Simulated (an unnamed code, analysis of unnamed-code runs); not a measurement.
# Moving an added electron between Ce sites in Sr2CeO4 (Pbam)

Aim: the energy barrier that a trapped electron meets when it moves from one Ce atom to another one nearby in Sr2CeO4 (Pbam). The model is a cell of 84 host atoms.

Program: the unnamed code. Level of theory: plane-wave PAW DFT, PBEsol+U; relaxation of all atoms of a supercell at fixed charge in a uniform background; PAW set soft_1. Results are calculated unless marked as measured.

This is a report of a sequence of runs, with most program output left out.

In doubt: a part-filled 4f shell, where there is one, can sit in one of many states (steps 3, 4, 5), so energies may not be the lowest and differences between runs may mislead; derivatives with an open 4f shell can jump between states (steps 3, 4, 5), which bears on forces and vibrations.

## Step 1: The structure

The cell holds 84 atoms: 24 Sr, 12 Ce and 48 O. Cell: a = 11.962 Å, b = 11.962 Å, c = 10.769 Å, α = 90.0°, β = 90.0°, γ = 61.0°. It derives from Sr2CeO4 (space group Pbam). Nearest the centre at fractional (0.500, 0.500, 0.500): O48 at 1.45 Å, O45 at 1.45 Å, Ce68 at 1.79 Å, Ce40 at 1.79 Å, O81 at 2.83 Å, O84 at 2.83 Å, O53 at 2.83 Å, O56 at 2.83 Å.

Hubbard terms: Ce f 5.0 eV. They were chosen, not fitted, to curb self-interaction in the shells named, the trial site's among them. The two sites are Ce68 and Ce40. The cell's shortest repeat is 10.8 Å.

## Step 2: The cell without the carrier

The neutral cell is relaxed first, from small random displacements, so that bond lengths and moments with the carrier can be set beside those of a relaxed cell without it.

Contents of neutral.relax/input.yaml:

```yaml
crystal:
  lattice:
    - [6.07255357, 10.30594626, 0.0]
    - [-6.07255357, 10.30594626, 0.0]
    - [0.0, 0.0, 10.76866553]
  atoms:
    - { symbol: Sr, position: [0.308063, 0.87079, 0.166667] }
    - { symbol: Sr, position: [0.808063, 0.37079, 0.166667] }
    - { symbol: Sr, position: [0.191937, 0.62921, 0.166667] }
    - { symbol: Sr, position: [0.691937, 0.12921, 0.166667] }
    - { symbol: Sr, position: [0.12921, 0.191937, 0.166667] }
    - { symbol: Sr, position: [0.62921, 0.691937, 0.166667] }
    - { symbol: Sr, position: [0.37079, 0.308063, 0.166667] }
    - { symbol: Sr, position: [0.87079, 0.808063, 0.166667] }
[... 72 atom lines left out ...]
    - { symbol: O, position: [0.330391, 0.474589, 0.666667] }
    - { symbol: O, position: [0.830391, 0.974589, 0.666667] }
    - { symbol: O, position: [0.169609, 0.025411, 0.666667] }
    - { symbol: O, position: [0.669609, 0.525411, 0.666667] }
basis:
  ecutwfc: 420
  xc_grid: 2
hamiltonian:
  xc: pbesol
  hubbard:
    sites: [{ species: Ce, l: f, u_eff: 5.0 }]
    projectors: ortho-atomic
  pseudopotentials: { kind: paw, paw: { folder: soft_1 }, xc_functional: pbe }
kpoints:
  mp_grid: { grid: [1, 1, 1] }
scf:
  occupations: { method: fermi_dirac, width: 0.01 }
  max_iter: 120
  lower_state_search: "off"
output:
  forces: true
relax:
  f_tol: 0.02
  max_steps: 70
  random_displacement: { amplitude: 0.04, seed: 4320 }
checkpoint:
  write: "../neutral.relax.run"
  compress: false
  write_wavefunctions: true
  write_every: 100000
```

Started as:

```console
$ dft run input.yaml --threads 4 --pin off --max-ram 18841MiB --backend cpu --events-out ev --progress --plain --runs-dir out
```

Elapsed: 2.3 min, on 4 threads of Arm Neoverse V1, shared host; peak memory 2 GiB.

The largest displacement from an ideal site is 0.008 Å.

## Step 3: The electron on the first site

The nearest neighbour or neighbours of the site start displaced and the site's starting moment is changed by the carrier's spin, since a carrier doesn't trap itself in the undistorted lattice.

Contents of A.relax/input.yaml:

```yaml
crystal:
  lattice:
    - [6.07255357, 10.30594626, 0.0]
    - [-6.07255357, 10.30594626, 0.0]
    - [0.0, 0.0, 10.76866553]
  atoms:
    - { symbol: Sr, position: [0.307883, 0.871081, 0.166697] }
    - { symbol: Sr, position: [0.807964, 0.371343, 0.166819] }
    - { symbol: Sr, position: [0.192223, 0.629193, 0.166797] }
    - { symbol: Sr, position: [0.69191, 0.129374, 0.166806] }
    - { symbol: Sr, position: [0.129167, 0.192198, 0.166872] }
    - { symbol: Sr, position: [0.629168, 0.692448, 0.166936] }
    - { symbol: Sr, position: [0.370918, 0.308272, 0.166649] }
    - { symbol: Sr, position: [0.8712, 0.808198, 0.166614] }
[... 72 atom lines left out ...]
    - { symbol: O, position: [0.321256, 0.473271, 0.666619] }
    - { symbol: O, position: [0.830328, 0.974821, 0.666704] }
    - { symbol: O, position: [0.169636, 0.02568, 0.666575] }
    - { symbol: O, position: [0.678893, 0.527399, 0.666826] }
total_charge: -1
basis:
  ecutwfc: 420
  xc_grid: 2
hamiltonian:
  xc: pbesol
  hubbard:
    sites: [{ species: Ce, l: f, u_eff: 5.0 }]
    projectors: ortho-atomic
  pseudopotentials: { kind: paw, paw: { folder: soft_1 }, xc_functional: pbe }
kpoints:
  mp_grid: { grid: [1, 1, 1] }
magnetization:
  spin_polarized: true
  initial_magnetization: 1
  spin_locking: { lock_magnetization: hard }
scf:
  occupations: { method: fermi_dirac, width: 0.01 }
  max_iter: 120
  lower_state_search: "off"
output:
  forces: true
relax:
  f_tol: 0.015
  max_steps: 70
  escape_saddle: false
checkpoint:
  write: "../A.relax.run"
  compress: false
  write_wavefunctions: true
  write_every: 100000
```

The job ended after 7.1 min (4 threads; peak memory 3.3 GiB).

Step by step:

```
step  energy less that of the first step (eV)  largest force component (eV/Å)
   1                                   0.0000                          0.2820
   2                                   0.0961                          0.4707
   3                                  -0.0869                          0.0734
   4                                  -0.0909                          0.0611
   5                                  -0.0935                          0.0164
   6                                  -0.0940                          0.0083
```

Relaxation step 2 was tried and not accepted.

The atoms that moved most (Å):

```
atom      dx      dy      dz  length
 O43   0.002  -0.037  -0.017   0.041
 O70  -0.004   0.035   0.017   0.040
 O42  -0.001   0.034  -0.015   0.037
 O73   0.014  -0.034   0.000   0.037
 O45   0.015  -0.032  -0.001   0.035
 O71  -0.002  -0.030   0.017   0.035
 O48  -0.015   0.030  -0.005   0.034
 O78   0.028   0.017  -0.001   0.033
```

The moves above count from the input, in which the site's nearest neighbours were already displaced; the distances below compare with the cell without the carrier.

Distances from Ce68 without and with the electron:

```
atom  without (Å)  with (Å)
 O84         2.19      2.34
 O81         2.19      2.34
 O48         2.31      2.42
 O76         2.31      2.42
 O45         2.31      2.42
 O73         2.31      2.42
```

The largest changes of the moments are 0.91 μB on Ce68, -0.01 μB on O81 and -0.01 μB on O84. The largest part sits on the chosen site.

## Step 4: The electron on the second site

The same start is made on the second site, to get the end of the hop.

Contents of B.relax/input.yaml:

```yaml
crystal:
  lattice:
    - [6.07255357, 10.30594626, 0.0]
    - [-6.07255357, 10.30594626, 0.0]
    - [0.0, 0.0, 10.76866553]
  atoms:
    - { symbol: Sr, position: [0.307883, 0.871081, 0.166697] }
    - { symbol: Sr, position: [0.807964, 0.371343, 0.166819] }
[... 37 atom lines left out ...]
    - { symbol: Ce, position: [0.49998, 0.500336, 0.3335], spin: 1.0 }
[... 4 atom lines left out ...]
    - { symbol: O, position: [0.402295, 0.642464, 0.508653] }
[... 2 atom lines left out ...]
    - { symbol: O, position: [0.597741, 0.358206, 0.509071] }
[... 19 atom lines left out ...]
    - { symbol: Ce, position: [0.499993, 0.500597, 0.666764] }
[... 12 atom lines left out ...]
    - { symbol: O, position: [0.330545, 0.474656, 0.666619] }
[... 2 atom lines left out ...]
    - { symbol: O, position: [0.669604, 0.526015, 0.666826] }
total_charge: -1
basis:
  ecutwfc: 420
  xc_grid: 2
hamiltonian:
  xc: pbesol
  hubbard:
    sites: [{ species: Ce, l: f, u_eff: 5.0 }]
    projectors: ortho-atomic
  pseudopotentials: { kind: paw, paw: { folder: soft_1 }, xc_functional: pbe }
kpoints:
  mp_grid: { grid: [1, 1, 1] }
magnetization:
  spin_polarized: true
  initial_magnetization: 1
  spin_locking: { lock_magnetization: hard }
scf:
  occupations: { method: fermi_dirac, width: 0.01 }
  max_iter: 120
  lower_state_search: "off"
output:
  forces: true
relax:
  f_tol: 0.015
  max_steps: 70
  escape_saddle: false
checkpoint:
  write: "../B.relax.run"
  compress: false
  write_wavefunctions: true
  write_every: 100000
```

The job ended after 7.2 min (4 threads; peak memory 3.3 GiB).

Distances from Ce40 without and with the electron:

```
atom  without (Å)  with (Å)
 O56         2.19      2.34
 O53         2.19      2.34
 O45         2.31      2.42
 O17         2.31      2.42
 O20         2.31      2.42
 O48         2.31      2.42
```

The largest changes of the moments are 0.91 μB on Ce40, -0.01 μB on O56 and -0.01 μB on O53. The largest part sits on the chosen site.

## Step 5: Points on the line between the two structures

All atoms move on the straight line between the two relaxed structures, 1.86 amu^1/2 Å long in mass-weighted terms. Each point starts from the state of the point before, once from either end, so that both localised states can be followed; the midpoint is also started with the carrier shared.

Contents of A.x0500/input.yaml:

```yaml
crystal:
  lattice:
    - [6.07255357, 10.30594626, 0.0]
    - [-6.07255357, 10.30594626, 0.0]
    - [0.0, 0.0, 10.76866553]
  atoms:
    - { symbol: Sr, position: [0.308447, 0.870506, 0.166369] }
    - { symbol: Sr, position: [0.807019, 0.371975, 0.166809] }
[... 37 atom lines left out ...]
    - { symbol: Ce, position: [0.500002, 0.500256, 0.333612] }
[... 4 atom lines left out ...]
    - { symbol: O, position: [0.402006, 0.63966, 0.50009] }
[... 2 atom lines left out ...]
    - { symbol: O, position: [0.597967, 0.360855, 0.500088] }
[... 4 atom lines left out ...]
    - { symbol: O, position: [0.324123, 0.473229, 0.33306] }
[... 14 atom lines left out ...]
    - { symbol: Ce, position: [0.5, 0.500263, 0.666559], spin: 1.0 }
[... 12 atom lines left out ...]
    - { symbol: O, position: [0.324121, 0.473246, 0.667126] }
[... 2 atom lines left out ...]
    - { symbol: O, position: [0.675884, 0.527277, 0.667099] }
total_charge: -1
basis:
  ecutwfc: 420
  xc_grid: 2
hamiltonian:
  xc: pbesol
  hubbard:
    sites: [{ species: Ce, l: f, u_eff: 5.0 }]
    projectors: ortho-atomic
  pseudopotentials: { kind: paw, paw: { folder: soft_1 }, xc_functional: pbe }
kpoints:
  mp_grid: { grid: [1, 1, 1] }
magnetization:
  spin_polarized: true
  initial_magnetization: 1
  spin_locking: { lock_magnetization: hard }
scf:
  occupations: { method: fermi_dirac, width: 0.01 }
  max_iter: 120
  lower_state_search: "off"
output:
  forces: true
  eigenvalues: true
  eigenstates: { localisation: true }
  write_density: true
  write_potential: true
  volumetric_format: npy
checkpoint:
  read: "../A.x0375.run"
  write: "../A.x0500.run"
  compress: false
  write_wavefunctions: true
  write_every: 100000
```

Run time: 2.2 min. Hardware: 4 threads; peak memory 3.2 GiB; 8.6 min of CPU time.

States next to the filling edge at the first k-point, on the run's own zero (eigenstates.tsv). The participation number counts the atoms that a state is spread over, of 84; bands count from 0.

```
spin  band  energy (eV)  occupation  participation  largest share on  share
down   330        8.213        1.00           25.6               O49   0.09
down   331        8.225        1.00           14.7               O78   0.16
down   332        8.288        1.00           21.9               O25   0.11
down   333        8.309        1.00           21.2               O77   0.08
down   334        8.384        1.00           13.9               O73   0.13
down   335        8.950        1.00            3.2               O81   0.39
down   336       10.866        0.00            1.4              Ce40   0.85
down   337       10.887        0.00            1.3              Ce40   0.88
down   338       10.898        0.00            1.3              Ce40   0.86
down   339       10.988        0.00            1.1              Ce40   0.94
down   340       10.990        0.00            1.1              Ce40   0.95
  up   331        8.224        1.00           15.5               O78   0.15
  up   332        8.286        1.00           23.5               O25   0.09
  up   333        8.305        1.00           21.9               O21   0.08
  up   334        8.366        1.00           14.9               O73   0.12
  up   335        8.912        1.00            3.3               O81   0.39
  up   336       10.386        1.00            1.2              Ce68   0.93
  up   337       10.847        0.00            1.4              Ce40   0.86
  up   338       10.857        0.00            1.4              Ce40   0.86
  up   339       10.881        0.00            1.3              Ce40   0.88
  up   340       10.962        0.00            1.1              Ce40   0.95
  up   341       10.982        0.00            1.1              Ce40   0.94
```

Under PBEsol+U (5 eV) at the zone centre alone, the highest filled state is spin up, spread over 1 of 84 atoms, and the lowest empty one, 0.46 eV above it, is spin up, spread over 1 of 84 atoms.

The largest moments in the atoms' spheres: Ce68 0.88, Ce40 0.01, Ce66 0.01, O81 -0.01, O84 -0.01, O48 0.00 μB.

Spin density in the ab plane at fractional z = 0.500, through the centre, with atoms of Sr and O within 0.45 Å of it.

Values in units of 1e-3 e/Å³, 13 rows by 16 columns, each cell a mean:
```
 0.0  0.0  0.0  0.0  0.0  0.0  0.0  0.0  0.0  0.0  0.0  0.0  0.0  0.0  0.0  0.0
 0.0  0.0  0.0  0.0  0.0  0.0  0.0  0.0  0.0  0.0 -0.1  0.0  0.0  0.0  0.0  0.0
 0.0  0.0  0.0  0.0  0.0  0.0  0.0  0.0  0.0  0.0  0.0  0.0  0.0  0.0  0.0  0.0
 0.0  0.0  0.1  0.0  0.0 -0.4 -0.3  0.1  0.0  0.0  0.0  0.0  0.0  0.0  0.0  0.0
 0.0  0.0  0.1  0.0  0.0 -0.8 -5.2 -1.3  0.1  0.1  0.0  0.0  0.0  0.0  0.0  0.0
 0.0  0.0  0.0  0.0  0.1  0.2 -0.6 -0.6  1.1  0.9  0.3  0.0  0.0  0.0  0.0  0.0
 0.0  0.0  0.0  0.0  0.1  0.5  1.5  1.7  1.0  1.7  0.7  0.2  0.0  0.0  0.0  0.0
 0.0  0.0  0.0  0.0  0.0  0.1  0.5  0.8 -0.3 -2.8 -0.2  0.1  0.0  0.0  0.0  0.0
 0.0  0.0  0.0  0.0  0.0  0.0  0.0  0.0 -0.2 -3.5 -1.9  0.0  0.0  0.1  0.0  0.0
 0.0  0.0  0.0  0.0  0.0  0.0  0.1  0.0  0.0  0.0 -0.3 -0.1  0.0  0.0  0.0  0.0
 0.0  0.0  0.0  0.0  0.0  0.0  0.0  0.0  0.0  0.0  0.0  0.0  0.0  0.0  0.0  0.0
 0.0  0.0  0.0  0.0  0.0 -0.1 -0.1  0.0  0.0  0.0  0.0  0.0  0.0  0.0  0.0  0.0
 0.0  0.0  0.0  0.0  0.0  0.0  0.0  0.0  0.0  0.0  0.0  0.0  0.0  0.0  0.0  0.0
```
Columns run along a (12.0 Å), rows up along b (12.0 Å). Atoms in or near the plane, at fractional coordinates: Sr at (0.31, 0.87), Sr at (0.81, 0.37), Sr at (0.19, 0.63), Sr at (0.69, 0.13), Sr at (0.13, 0.19), Sr at (0.63, 0.69), Sr at (0.37, 0.31), Sr at (0.87, 0.81), O at (0.36, 0.09), O at (0.87, 0.59), O at (0.13, 0.41), O at (0.64, 0.91), O at (0.40, 0.64), O at (0.91, 0.13) and more.

Electrostatic potential energy in the ab plane at fractional z = 0.500, through the centre, with atoms of Sr and O within 0.45 Å of it. With pseudopotentials it is smooth inside the atoms' cores, unlike the true potential.

Ten even steps from '0' (-133 eV) to '9' (13 eV), each cell a mean:
```
9999999999999999999988999999999999
9989999975579999999976799999999999
9876899961016999999987679998789999
9976789985103899999999889997214799
9999899999766899999999999998300389
9999999999999999999877899999842479
9999989999999999999610379999998899
9999743699997789999730048999999999
9999710058998668999985358999778999
9999962037999878999999889999766899
9999998778999999999999999999987899
9999999999999999999999999999999999
9998999999999999999999999999999999
9997679999999999999999999745799999
9998767999877999998778999600169999
9999988999621489999767899841038999
9999999999730038999988999997678999
9976789999984247999999999999999999
9851037999999889999998889999999999
9972004899999999999997336899987899
9998545899977999999997100589986679
9999988999976789999999620389998779
9999999999997789999999987789999999
9999999999999999999999999999999999
```
Columns run along a (12.0 Å; values clipped at the 3rd and 97th percentile), rows up along b (12.0 Å). Atoms in or near the plane, at fractional coordinates: Sr at (0.31, 0.87), Sr at (0.81, 0.37), Sr at (0.19, 0.63), Sr at (0.69, 0.13), Sr at (0.13, 0.19), Sr at (0.63, 0.69), Sr at (0.37, 0.31), Sr at (0.87, 0.81), O at (0.36, 0.09), O at (0.87, 0.59), O at (0.13, 0.41), O at (0.64, 0.91), O at (0.40, 0.64), O at (0.91, 0.13) and more.

Valence density in the ab plane at fractional z = 0.500, through the centre, with atoms of Sr and O within 0.45 Å of it. It is the smooth field of the valence electrons, not physical close to the nuclei.

Values in e/Å³, 13 rows by 16 columns, each cell a mean:
```
0.5 0.6 0.1 0.4 1.2 0.5 0.1 0.1 0.2 2.0 2.4 0.2 0.1 0.1 0.1 0.1
1.1 5.3 1.5 0.5 2.2 2.1 0.6 0.1 0.1 1.2 4.2 0.9 0.5 1.5 0.9 0.1
0.2 1.2 1.1 0.2 0.6 1.5 0.6 0.1 0.2 0.5 0.4 0.2 0.4 2.0 2.3 0.7
0.1 0.2 0.8 0.4 0.1 0.6 0.7 0.1 0.4 2.1 1.9 0.5 0.1 0.4 1.0 0.5
0.1 0.3 2.1 2.1 0.7 1.2 5.4 1.5 0.1 1.0 2.1 1.1 0.4 2.4 1.2 0.1
0.1 0.1 0.7 1.8 1.0 0.2 1.0 0.9 0.1 0.1 0.2 0.2 0.2 2.6 3.7 0.4
0.2 0.7 0.4 0.1 0.1 0.1 0.1 0.1 0.2 0.1 0.1 0.2 0.3 0.2 0.3 0.2
0.2 2.6 4.9 0.6 0.3 0.5 0.2 0.1 0.8 2.4 0.5 0.6 2.1 1.5 0.2 0.1
0.1 0.4 1.4 0.6 0.7 2.3 1.8 0.3 0.5 4.1 2.4 0.3 1.5 2.2 0.8 0.1
0.4 1.5 1.0 0.2 0.1 1.2 2.0 0.8 0.1 0.3 0.5 0.2 0.1 0.5 0.3 0.1
0.3 1.9 2.3 0.9 0.3 0.6 0.3 0.2 0.1 0.4 1.8 1.4 0.2 0.9 2.8 0.6
0.2 0.3 1.0 0.6 0.4 4.1 3.1 0.2 0.0 0.2 1.6 2.3 1.0 0.5 3.9 2.2
0.1 0.1 0.1 0.1 0.1 0.8 1.7 0.4 0.1 0.2 0.2 0.6 0.4 0.1 0.2 0.3
```
Columns run along a (12.0 Å), rows up along b (12.0 Å). Atoms in or near the plane, at fractional coordinates: Sr at (0.31, 0.87), Sr at (0.81, 0.37), Sr at (0.19, 0.63), Sr at (0.69, 0.13), Sr at (0.13, 0.19), Sr at (0.63, 0.69), Sr at (0.37, 0.31), Sr at (0.87, 0.81), O at (0.36, 0.09), O at (0.87, 0.59), O at (0.13, 0.41), O at (0.64, 0.91), O at (0.40, 0.64), O at (0.91, 0.13) and more.

Free energies from the first end:

```
started from  fraction  energy (eV)  moment change on Ce68 (μB)  on Ce40 (μB)
  first site         0        0.000                        0.91          0.00
  first site     0.125        0.022                        0.91          0.00
  first site      0.25        0.089                        0.90          0.00
  first site     0.375        0.198                        0.89          0.00
  first site       0.5        0.350                        0.88          0.01
 second site     0.875        0.022                        0.00          0.91
 second site      0.75        0.088                        0.00          0.90
 second site     0.625        0.198                        0.00          0.89
 second site       0.5        0.350                        0.01          0.88
 second site     0.375        0.198                        0.89          0.00
      shared       0.5        0.350                        0.01          0.88
 second site         1        0.000                        0.00          0.91
```

## Step 6: Summary of results

| Item | Value |
| --- | --- |
| barrier forward | 0.35 eV |
| barrier backward | 0.35 eV |
| distance of the two sites without the carrier | 3.59 Å |
| carrier at the midpoint | on one site |

On this line the electron must cross 0.35 eV to hop 3.59 Å; both ends have the same energy within 0.005 eV. At the midpoint the lowest state found keeps the carrier on one site, so the two localised curves cross in a cusp. This suggests weak coupling and a hop slower than the barrier alone implies, though U itself penalises the shared state. The start with the carrier shared fell onto one site. With an assumed attempt frequency of 1e13 per second the rate at 300 K would be 1e+07 per second for this barrier, if every crossing succeeded. A straight line need not be the lowest path, so the true barrier at this U can be lower, or higher if the ends can still break their symmetry. No run compares the localised electron with one spread in the band, so its binding is unknown and the barrier may exceed it. The program's search for lower electronic states was switched off in all runs, so that each state is followed; none is shown to be the lowest at its structure. No image-charge correction is applied; it nearly cancels along the line while the charge stays localised. What this leaves open: sampling at the zone centre alone can move energies of charged and open-shell states by tenths of an eV or more in cells of this size; gap and trapping depend on the U chosen (Ce f 5.0 eV); spin–orbit coupling, which can matter with heavy atoms, is left out.

[Logs are printed without paths, hosts, clocks, repeated set-up lines and the standing remarks that a program may print on its own settings, such as how far it seeks lower states.]

[Hosts, paths, dates, database ids (printed as entryN), source tags and the programs' standing remarks are cut or masked in the printed files.]
